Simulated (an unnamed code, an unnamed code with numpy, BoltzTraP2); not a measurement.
# Carriers in Cs2Se, part 2 of 2

Aim: where do the bands of Cs2Se have their extrema, how heavy are electrons and holes, and what Seebeck coefficient follows?

unnamed code; DFT LDA, scalar-relativistic, plane waves, PAW.

So far, gap on the ground-state mesh (eV): step 2 (a first look on a coarse mesh) 1.04; step 3 (relaxing cell and atoms, smearing width 0.02 eV) 1.63; step 7 (k-mesh 6×6×6, smearing width 0.01 eV, other band count) 1.63.

**9. The same bands in BoltzTraP2**

BoltzTraP2 reads the same dense bands, as an independent check.

This step: DFT LDA, scalar-relativistic, plane waves, PAW; rigid bands, constant relaxation time (BoltzTraP2 26.3.1).

The run is started by

```sh
$ btp2 -vv -n 2 interpolate -m 5 -e -0.1 -E 0.1 boltztrap.boltztrap
$ btp2 -vv -n 2 integrate interpolation.bt2 300:1000:300
```

It took 4.3 s on 2 threads of Arm Neoverse V1, shared host; peak memory 0.57 GiB.

Resolved: 1.6 or more steps of the interpolation mesh to the thermal or Fermi wavevector, and some 400 points in the thermal shell; interpolated between the rows of .condtens and .halltens to the stated doping; y agrees with x. Transport, by row:

| T (K) | doping (cm^-3, + holes) | mu - E_VBM (eV) | S x (uV/K) | S z (uV/K) | sigma/tau x (1/(Ω m s)) | sigma/tau z (1/(Ω m s)) | kappa_e/tau x (W/(m K s)) | kappa_e/tau z (W/(m K s)) | R_H xyz, B along z (cm³/C) | resolved by the mesh |
| --- | --- | --- | --- | --- | --- | --- | --- | --- | --- | --- |
| 300 | -1.00e21 | 2.181 | -21.1 | -48.8 | 4.96e19 | 6.35e19 | 3.87e14 | 4.33e14 | -0.00779 | no |
| 300 | -3.00e20 | 2.039 | -59.8 | -58.4 | 1.93e19 | 2.13e19 | 1.82e14 | 1.67e14 | -0.0238 | no |
| 300 | -1.00e20 | 1.889 | -55.2 | -37 | 7.98e18 | 8.36e18 | 6.33e13 | 5.33e13 | -0.0636 | no |
| 300 | -3.00e19 | 1.755 | -71.5 | -75.3 | 2.78e18 | 2.48e18 | 1.88e13 | 1.67e13 | -0.21 | no |
| 300 | -1.00e19 | 1.688 | -139.2 | -157.9 | 1.03e18 | 8.22e17 | 6.58e12 | 5.10e12 | -0.65 | no |
| 300 | -1.00e18 | 1.606 | -308.4 | -321 | 1.17e17 | 8.40e16 | 6.15e11 | 5.54e11 | -6.23 | no |
| 300 | 1.00e18 | 0.1426 | 686.4 | 670.6 | 9.58e15 | 2.49e16 | 4.29e10 | 9.47e10 | -2.08 | yes |
| 300 | 1.00e19 | 0.0828 | 488.1 | 472.2 | 9.58e16 | 2.49e17 | 4.32e11 | 9.49e11 | -0.21 | yes |
| 300 | 3.00e19 | 0.0537 | 393.6 | 377.7 | 2.88e17 | 7.45e17 | 1.30e12 | 2.85e12 | -0.0711 | yes |
| 300 | 1.00e20 | 0.02 | 290.4 | 274.3 | 9.60e17 | 2.46e18 | 4.39e12 | 9.55e12 | -0.0224 | yes |
| 300 | 3.00e20 | -0.0154 | 196.9 | 180.7 | 2.88e18 | 7.16e18 | 1.37e13 | 2.90e13 | -0.00832 | yes |
| 300 | 1.00e21 | -0.0726 | 99.2 | 80.4 | 9.20e18 | 2.08e19 | 5.17e13 | 9.73e13 | -0.00327 | yes |
| 600 | -1.00e21 | 2.17 | -61.3 | -83.6 | 4.97e19 | 6.17e19 | 6.69e14 | 8.44e14 | -0.0075 | yes |
| 600 | -3.00e20 | 2.009 | -95.7 | -113.8 | 2.00e19 | 2.04e19 | 3.18e14 | 3.51e14 | -0.0229 | no |
| 600 | -1.00e20 | 1.867 | -108.9 | -112.5 | 7.94e18 | 7.61e18 | 1.30e14 | 1.34e14 | -0.0641 | no |
| 600 | -3.00e19 | 1.733 | -154.6 | -164.8 | 2.63e18 | 2.39e18 | 3.84e13 | 3.58e13 | -0.214 | no |
| 600 | -1.00e19 | 1.649 | -227.1 | -241.9 | 9.40e17 | 8.09e17 | 1.25e13 | 1.11e13 | -0.645 | no |
| 600 | -1.00e18 | 1.516 | -413.5 | -430.6 | 9.84e16 | 8.15e16 | 1.24e12 | 1.09e12 | -6.45 | no |
| 600 | 1.00e18 | 0.3383 | 762.7 | 722.8 | 8.73e15 | 1.86e16 | 9.25e10 | 1.02e11 | -3.12 | yes |
| 600 | 1.00e19 | 0.219 | 564.4 | 524.4 | 8.73e16 | 1.86e17 | 9.30e11 | 1.02e12 | -0.313 | yes |
| 600 | 3.00e19 | 0.1617 | 469.9 | 429.7 | 2.62e17 | 5.56e17 | 2.80e12 | 3.06e12 | -0.105 | yes |
| 600 | 1.00e20 | 0.0976 | 366.8 | 325.8 | 8.69e17 | 1.83e18 | 9.40e12 | 1.02e13 | -0.0319 | yes |
| 600 | 3.00e20 | 0.0354 | 274.1 | 230.8 | 2.58e18 | 5.29e18 | 2.88e13 | 3.04e13 | -0.011 | yes |
| 600 | 1.00e21 | -0.0453 | 179.2 | 126.9 | 8.21e18 | 1.53e19 | 1.02e14 | 9.89e13 | -0.00365 | yes |
| 900 | -1.00e21 | 2.149 | -85.6 | -114.6 | 4.69e19 | 6.01e19 | 8.13e14 | 1.20e15 | -0.00754 | yes |
| 900 | -3.00e20 | 1.969 | -131.9 | -158.8 | 1.85e19 | 1.98e19 | 3.99e14 | 5.05e14 | -0.0237 | yes |
| 900 | -1.00e20 | 1.823 | -167.3 | -186.9 | 7.28e18 | 7.21e18 | 1.77e14 | 2.08e14 | -0.0675 | no |
| 900 | -3.00e19 | 1.685 | -229.4 | -248.3 | 2.41e18 | 2.27e18 | 5.78e13 | 6.31e13 | -0.222 | yes |
| 900 | -1.00e19 | 1.583 | -308.1 | -328.1 | 8.41e17 | 7.70e17 | 1.96e13 | 2.07e13 | -0.664 | yes |
| 900 | -1.00e18 | 1.395 | -498.4 | -519.3 | 8.62e16 | 7.76e16 | 1.96e12 | 2.05e12 | -6.64 | yes |
| 900 | 1.00e18 | 0.5592 | 822.4 | 760.5 | 7.68e15 | 1.28e16 | 1.24e11 | 1.03e11 | -3.25 | yes |
| 900 | 1.00e19 | 0.3805 | 624.5 | 562.3 | 7.68e16 | 1.28e17 | 1.17e12 | 9.75e11 | -0.324 | yes |
| 900 | 3.00e19 | 0.2949 | 530 | 467.7 | 2.30e17 | 3.83e17 | 3.52e12 | 2.92e12 | -0.108 | yes |
| 900 | 1.00e20 | 0.2002 | 426.9 | 364 | 7.64e17 | 1.26e18 | 1.17e13 | 9.73e12 | -0.0325 | yes |
| 900 | 3.00e20 | 0.1112 | 334.1 | 269.6 | 2.27e18 | 3.65e18 | 3.51e13 | 2.90e13 | -0.0109 | yes |
| 900 | 1.00e21 | 0.0052 | 237 | 167.2 | 7.31e18 | 1.07e19 | 1.15e14 | 9.50e13 | -0.0033 | yes |

Where its mesh resolves the carriers it lies within 3 µV/K of the own sums, in the mean over directions.

**10. Summary of results**

| Property | Result |
| --- | --- |
| gap | 1.634 eV, indirect |
| valence-band maximum | K |
| conduction-band minimum | Γ |
| electron masses (mₑ) | 0.25, 0.25, 0.315 |
| hole masses (mₑ) | 0.811, 3.59, 3.59 |
| hole valleys | 2 |
| Seebeck coefficient at 300 K, n-type 1e19 cm⁻³ (x, y, z) | -137, -137, -152 µV/K |
| Seebeck coefficient at 300 K, p-type 1e19 cm⁻³ (x, y, z) | 488, 488, 470 µV/K |

Cs2Se has an indirect gap of 1.63 eV at this level, from K to Γ, with conductivity masses of 0.27 mₑ (from the curvature) for electrons and 1.7 mₑ for holes. At 1e20 cm⁻³ and 300 K the power factor over τ is larger for holes, by a factor of 6.2; equal relaxation times are assumed, which favours heavy bands. BoltzTraP2 and the finer own interpolation differ by 0 µV/K in the median over 24 shared points, 3 at most. Between 1e17 and 1e18 cm⁻³ the Seebeck coefficient of holes falls by 198 µV/K, the (k/e) ln 10 = 198 µV/K a decade of a non-degenerate gas. At 300 K and 1e18 cm⁻³ the holes give a Lorenz number of 1.37e-8 V²/K², against 1.86e-8 for one parabolic band: bands that are flat along one direction or narrow against kT pull it down (1.49e-8 in two dimensions). Semilocal functionals usually give gaps that are too small, and light masses that are too light along with them. Spin–orbit coupling is left out, which can shift and split bands of the heavier elements. If the crystal is layered, the relaxed spacing and all that follows from it lack the dispersion forces that bind the layers.

[Launcher and loader lines and one remark on files are left out of these logs.]

[Logs are printed without paths, hosts, clocks, repeated set-up lines and the standing remarks that a program may print on its own settings, such as how far it seeks lower states.]

[Hosts, paths, dates, database ids (printed as entryN), source tags and the programs' standing remarks are cut or masked in the printed files.]
